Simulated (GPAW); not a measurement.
# TiSi2 (Zhiqinite): what the settings do to the optical spectrum

Settings are changed, step by step, from a base run on TiSi2 (Zhiqinite). The cell comes from an older database entry, whose edges can differ from later determinations, mostly by under a per cent.

Calculated with GPAW 26.7.0; DFT, PBE, plane-wave PAW (GPAW data sets), scalar-relativistic, RPA, optical limit.

Report form: the programs' logs are mostly left out.

The database entry behind the starting cell is an old determination (1939), so it need not match the best structure at ambient conditions.

**1. Set-up**

It takes space group Fddd (No. 70, orthorhombic). The conventional cell has a = 4.773 Å, b = 8.236 Å, c = 8.523 Å, α = 90.00°, β = 90.00°, γ = 90.00°. Ti has 10 Si at 2.54 to 2.75 Å nearest. Si has 5 Ti at 2.54 to 2.75 Å and 5 Si at 2.54 to 2.75 Å nearest. Farther neighbours are not listed.

**2. Ground state**

The self-consistent density comes first; it also tells whether there is a gap, which decides the occupations and the need for a Drude term.

This step: DFT, PBE, plane-wave PAW (GPAW data sets), scalar-relativistic, ground state (GPAW 26.7.0).

gs.py reads:

```python
from ase import Atoms
from ase.dft.bandgap import bandgap
from gpaw import GPAW, PW, FermiDirac

atoms = Atoms(['Ti', 'Ti', 'Si', 'Si', 'Si', 'Si'],
              cell=[[0.000000000000, 4.118000000000, 4.261500000000],
                    [2.386500000000, 0.000000000000, 4.261500000000],
                    [2.386500000000, 4.118000000000, 0.000000000000]],
              scaled_positions=[[0.500000000000, 0.500000000000, 0.500000000000],
                                [0.750000000000, 0.750000000000, 0.750000000000],
                                [0.833000000000, 0.167000000000, 0.833000000000],
                                [0.167000000000, 0.833000000000, 0.167000000000],
                                [0.417000000000, 0.083000000000, 0.417000000000],
                                [0.083000000000, 0.417000000000, 0.083000000000]],
              pbc=[True, True, True])
atoms.calc = GPAW(mode=PW(450), xc='PBE', kpts={'size': (6, 6, 6), 'gamma': True},
                  occupations=FermiDirac(0.05), maxiter=150, txt='gs.txt')
print('energy (eV)', atoms.get_potential_energy())
print('Fermi level (eV)', atoms.calc.get_fermi_level())
print('valence electrons', atoms.calc.get_number_of_electrons())
print('gap (eV)', bandgap(atoms.calc, output=None)[0])
print('direct gap (eV)', bandgap(atoms.calc, direct=True, output=None)[0])
atoms.calc.write('gs.gpw')
```

Launch:

```sh
> OMP_NUM_THREADS=1 python gs.py
```

Wall time 1.7 min (1 thread of Arm Neoverse V1, shared host); peak memory 0.23 GiB.

Numbers from this step:

```
energy       : -38.18 eV
Fermi energy : 9.861 eV
electrons    : 40
```

There are states at the Fermi level within the smearing, so the occupations stay smeared and the carriers get a Drude term.

**3. Bands for the response**

At the fixed density, many empty bands are solved on the mesh of the response, since the spectrum sums over them.

This step: DFT, PBE, plane-wave PAW (GPAW data sets), scalar-relativistic, bands at fixed density (GPAW 26.7.0).

nscf.py reads:

```python
from ase.dft.bandgap import bandgap
from gpaw import GPAW, FermiDirac

calc = GPAW('gs.gpw').fixed_density(kpts={'size': (10, 10, 10), 'gamma': True}, nbands=55, convergence={'bands': 49},
                                    occupations=FermiDirac(0.05), txt='nscf.txt')
print('gap (eV)', bandgap(calc, output=None)[0])
print('direct gap (eV)', bandgap(calc, direct=True, output=None)[0])
print('top band over the Fermi level (eV)', min(calc.get_eigenvalues(kpt=k)[48] for k in range(len(calc.get_ibz_k_points()))) - calc.get_fermi_level())
calc.write('full.gpw', mode='all')
```

Launch:

```sh
> OMP_NUM_THREADS=1 python nscf.py
```

Run time: 12 min. Hardware: 1 thread; peak memory 0.56 GiB.

**4. Dielectric function, RPA**

Local fields let the induced charge screen the field inside the cell, which as a rule lowers ε, most along directions where the density is uneven.

This step: DFT, PBE, plane-wave PAW (GPAW data sets), scalar-relativistic, RPA, optical limit (GPAW 26.7.0).

df.py reads:

```python
from gpaw.response.df import DielectricFunction

df = DielectricFunction('full.gpw', frequencies={'type': 'nonlinear', 'domega0': 0.03, 'omega2': 8},
                        ecut=80,
                        eta=0.1,
                        nbands=49,
                        rate=0.05,
                        txt='df.txt')
for direction in ['x', 'y', 'z']:
    df.get_dielectric_function(xc='RPA', direction=direction, filename=f'df_{direction}.csv')
```

Launch:

```sh
> OMP_NUM_THREADS=1 python df.py
```

It took 2.9 min on 1 thread; peak memory 0.72 GiB.

The Im ε has structure finer than the step of the table below, so its rows give means over 0.5 eV, whole bins alone (the curve runs from 0.305 to 15.4 eV). Peaks (eV: height): E ∥ x 1.21: 22.7, 2.90: 20.6, 4.98: 21.2; E ∥ y 2.21: 22.2, 4.79: 20.7; E ∥ z 4.02: 24.4.

Sum at mesh points, not converged in k. The Im ε by photon energy; means over each step:

| photon energy (eV) | E ∥ x | E ∥ y | E ∥ z |
| --- | --- | --- | --- |
| 1.0 | 17.6 | 28.2 | 25.3 |
| 1.5 | 20.8 | 18.5 | 20.9 |
| 2.0 | 17.6 | 20.4 | 18.4 |
| 2.5 | 16.2 | 17.9 | 15.9 |
| 3.0 | 19.9 | 16.1 | 18.7 |
| 3.5 | 17.4 | 13.7 | 22.4 |
| 4.0 | 18.8 | 14.9 | 22.2 |
| 4.5 | 19.3 | 18.9 | 19.2 |
| 5.0 | 20.8 | 19.6 | 18.8 |
| 5.5 | 18.4 | 17.9 | 15.0 |
| 6.0 | 14.2 | 14.5 | 12.6 |
| 6.5 | 9.30 | 9.85 | 10.1 |
| 7.0 | 6.49 | 6.34 | 6.53 |
| 7.5 | 4.97 | 4.59 | 4.54 |
| 8.0 | 3.49 | 3.57 | 3.31 |
| 8.5 | 2.52 | 2.58 | 2.45 |
| 9.0 | 2.16 | 2.08 | 1.96 |
| 9.5 | 1.73 | 1.63 | 1.59 |
| 10.0 | 1.25 | 1.29 | 1.28 |
| 10.5 | 0.983 | 1.15 | 1.14 |
| 11.0 | 0.829 | 0.963 | 0.946 |
| 11.5 | 0.717 | 0.879 | 0.853 |
| 12.0 | 0.580 | 0.680 | 0.684 |
| 12.5 | 0.459 | 0.536 | 0.580 |
| 13.0 | 0.417 | 0.493 | 0.496 |
| 13.5 | 0.348 | 0.436 | 0.443 |
| 14.0 | 0.302 | 0.396 | 0.372 |
| 14.5 | 0.276 | 0.335 | 0.319 |
| 15.0 | 0.258 | 0.288 | 0.278 |

**5. Local-field cutoff, 20 eV**

Local fields come from the short-wavelength part of the response; the cutoff sets how many plane waves describe it.

df.py reads:

```python
from gpaw.response.df import DielectricFunction

df = DielectricFunction('full.gpw', frequencies={'type': 'nonlinear', 'domega0': 0.03, 'omega2': 8},
                        ecut=20,
                        eta=0.1,
                        nbands=49,
                        rate=0.05,
                        txt='df.txt')
for direction in ['z']:
    df.get_dielectric_function(xc='RPA', direction=direction, filename=f'df_{direction}.csv')
```

Launch:

```sh
> OMP_NUM_THREADS=1 python df.py
```

Run time: 2.7 min. Hardware: 1 thread; peak memory 0.31 GiB.

The local-field cutoff is low, so local fields may not be converged.

The runs together. Im ε against photon energy; read off at these points:

| photon energy (eV) | base run | local-field cutoff, 20 eV |
| --- | --- | --- |
| 0.5 | 33.7 | 33.8 |
| 1.0 | 26.5 | 26.8 |
| 1.5 | 21.7 | 22.2 |
| 2.0 | 17.9 | 18.3 |
| 2.5 | 15.7 | 16.1 |
| 3.0 | 18.5 | 19.4 |
| 3.5 | 22.6 | 23.8 |
| 4.0 | 24.3 | 25.7 |
| 4.5 | 19.3 | 20.6 |
| 5.0 | 19.0 | 19.6 |
| 5.5 | 14.8 | 14.7 |
| 6.0 | 12.5 | 12.2 |
| 6.5 | 10.2 | 9.86 |
| 7.0 | 6.30 | 5.95 |
| 7.5 | 4.58 | 4.35 |
| 8.0 | 3.30 | 3.13 |
| 8.5 | 2.49 | 2.39 |
| 9.0 | 1.94 | 1.88 |
| 9.5 | 1.58 | 1.52 |
| 10.0 | 1.23 | 1.19 |
| 10.5 | 1.15 | 1.10 |
| 11.0 | 0.936 | 0.904 |
| 11.5 | 0.843 | 0.812 |
| 12.0 | 0.674 | 0.637 |
| 12.5 | 0.579 | 0.549 |
| 13.0 | 0.500 | 0.472 |
| 13.5 | 0.449 | 0.423 |
| 14.0 | 0.375 | 0.355 |
| 14.5 | 0.328 | 0.317 |
| 15.0 | 0.280 | 0.274 |

**6. ALDA kernel**

The adiabatic LDA kernel adds short-range exchange and correlation to the response; in crystals it binds no excitons.

This step: DFT, PBE, plane-wave PAW (GPAW data sets), scalar-relativistic, linear-response TDDFT with the ALDA kernel, optical limit (GPAW 26.7.0).

df.py reads:

```python
from gpaw.response.df import DielectricFunction

df = DielectricFunction('full.gpw', frequencies={'type': 'nonlinear', 'domega0': 0.03, 'omega2': 8},
                        ecut=80,
                        eta=0.1,
                        nbands=49,
                        rate=0.05,
                        txt='df.txt')
for direction in ['x']:
    df.get_dielectric_function(xc='ALDA', direction=direction, filename=f'df_{direction}.csv')
```

Launch:

```sh
> OMP_NUM_THREADS=1 python df.py
```

Run time: 3.1 min. Hardware: 1 thread; peak memory 1.4 GiB.

The runs together. Table of Im ε by photon energy; read off at these points:

| photon energy (eV) | base run | ALDA kernel |
| --- | --- | --- |
| 0.50 | 31.2 | 31.3 |
| 1.00 | 15.7 | 15.8 |
| 1.21 | 22.7 | 23.0 |
| 1.50 | 20.9 | 21.2 |
| 1.59 | 21.9 | 22.2 |
| 2.00 | 17.0 | 17.2 |
| 2.50 | 15.2 | 15.5 |
| 2.90 | 20.6 | 21.1 |
| 3.00 | 20.1 | 20.6 |
| 3.50 | 17.2 | 17.8 |
| 4.00 | 18.6 | 19.4 |
| 4.50 | 19.1 | 20.0 |
| 4.93 | 21.1 | 22.0 |
| 5.00 | 21.1 | 21.9 |
| 5.50 | 18.7 | 18.9 |
| 6.00 | 14.1 | 14.0 |
| 6.50 | 9.18 | 8.90 |
| 7.00 | 6.64 | 6.54 |
| 7.50 | 4.87 | 4.74 |
| 8.00 | 3.39 | 3.26 |
| 8.50 | 2.46 | 2.38 |
| 9.00 | 2.14 | 2.08 |
| 9.50 | 1.76 | 1.68 |
| 10.00 | 1.25 | 1.20 |
| 10.50 | 0.962 | 0.922 |
| 11.00 | 0.822 | 0.788 |
| 11.50 | 0.721 | 0.689 |
| 12.00 | 0.572 | 0.538 |
| 12.50 | 0.457 | 0.436 |
| 13.00 | 0.430 | 0.406 |
| 13.50 | 0.353 | 0.334 |
| 14.00 | 0.302 | 0.286 |
| 14.50 | 0.282 | 0.268 |
| 15.00 | 0.262 | 0.250 |

**7. Summary of results**

**Reading.** The carriers' damping of 0.05 eV is typed, not computed; it shapes the response at the lowest energies. The curves end at 15 eV, about where the summed bands run out. In this version of GPAW the matrix elements of the optical limit are incomplete, which can lower ε − 1 by up to a tenth where first-row anions or d states rule, and shift it by more in d metals. GPAW's carrier term has the form −ωp²/(ω + i·rate)², which damps like twice the rate and fails at low energy, so the curves leave the lowest energies out. In the base run the sum runs over mesh points 0.17 Å⁻¹ apart with no interpolation, so peaks are partly noise of the mesh, and the Drude plasma energy, a sum over the Fermi surface, isn't converged.

[Machine, clock and banner lines and Python warnings are left out of the logs.]

[Logs are printed without paths, hosts, clocks, repeated set-up lines and the standing remarks that a program may print on its own settings, such as how far it seeks lower states.]

[Hosts, paths, dates, database ids (printed as entryN), source tags and the programs' standing remarks are cut or masked in the printed files.]
